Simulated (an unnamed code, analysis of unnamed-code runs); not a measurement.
Some values are withheld and marked by numbers in brackets.

**Migration in LaScO3 (Pnma): V_O hop (2.9 Å), charge +2**

The cell holds 39 atoms: 8 La, 8 Sc and 23 O. Its edges and angles: a = 9.939 Å, b = 8.156 Å, c = 10.018 Å, α = 65.4°, β = 48.2°, γ = 66.4°. It derives from LaScO3 (space group Pnma). Nearest the centre at fractional (0.316, 0.086, 0.032): O36 at 1.30 Å, Sc14 at 1.65 Å, La5 at 2.36 Å, O31 at 2.51 Å, O38 at 2.54 Å, La1 at 2.71 Å, O26 at 2.77 Å, Sc11 at 2.92 Å. The cell carries charge +2.

| Item | Value |
| --- | --- |
| method | plane-wave PAW DFT, PBE; relaxation of all atoms of a defect supercell at fixed charge in a uniform background (and 2 further levels or steps) |
| program | unnamed code |
| settings of one run | cutoff 420 eV, 1×1×1 k-mesh, hop length ideal 2.94065 Å |
| cost | 4 runs, 7.8 min in all on 4 threads of Arm Neoverse V1, shared host (the runs of this entry) |
| notes | The cell carries charge +2 in a uniform background. One k-point samples the zone, so gaps and level spacings can miss the band edges. Keep in mind: one k-point off the zone centre stands for the whole zone; periodic copies of the defect are only 8.2 Å apart; spin–orbit coupling, which can matter with heavy atoms, is left out. |
| barrier forward | 0.56 eV |
| barrier backward | [1] |
| end less start | 0.13 eV |
| hop length | 2.59 Å |
| band iterations, as the log counts them | 12 |
| saddle search from image 2 | 0.56 eV |

### Migration in LaScO3 (Pnma): V_O hop (2.9 Å), charge 0

The cell holds 39 atoms: 8 La, 8 Sc and 23 O. Its edges and angles: a = 9.939 Å, b = 8.156 Å, c = 10.018 Å, α = 65.4°, β = 48.2°, γ = 66.4°. It derives from LaScO3 (space group Pnma). Nearest the centre at fractional (0.316, 0.086, 0.032): O36 at 1.44 Å, Sc14 at 1.55 Å, La5 at 2.21 Å, La1 at 2.55 Å, O31 at 2.60 Å, O38 at 2.63 Å, O26 at 2.68 Å, Sc11 at 2.97 Å.

| Property | Result |
| --- | --- |
| method | plane-wave PAW DFT, PBE; relaxation of all atoms of a defect supercell (and 3 further levels or steps) |
| program | unnamed code |
| settings of one run | cutoff 420 eV, 1×1×1 k-mesh, hop length ideal 2.94065 Å |
| cost | 6 runs, 17 min in all on 4 threads of Arm Neoverse V1, shared host (the runs of this entry) |
| notes | One k-point samples the zone, so gaps and level spacings can miss the band edges. With an assumed prefactor of 1e13 per second it gives one hop a second along this one path at about 580 K; whether such hops link up through the crystal wasn’t checked. Limits: one k-point off the zone centre stands for the whole zone; periodic copies of the defect are only 8.2 Å apart; spin–orbit coupling, which can matter with heavy atoms, is left out. |
| barrier forward | 1.49 eV |
| barrier backward | [2] |
| end less start | -0.32 eV |
| hop length | 2.86 Å |
| band iterations, as the log counts them | 11 |
| saddle search from image 1 | 1.49 eV |

Fill in the bracketed values.

[1] barrier backward (V_O hop (2.9 A)): 0.43 eV. The top of the band lies 0.56 eV above the start and 0.43 eV above the end.
[2] barrier backward (V_O hop (2.9 A)): 1.81 eV. The top of the band lies 1.49 eV above the start and 1.81 eV above the end.

[Hosts, paths, dates, database ids (printed as entryN), source tags and the programs' standing remarks are cut or masked in the printed files.]
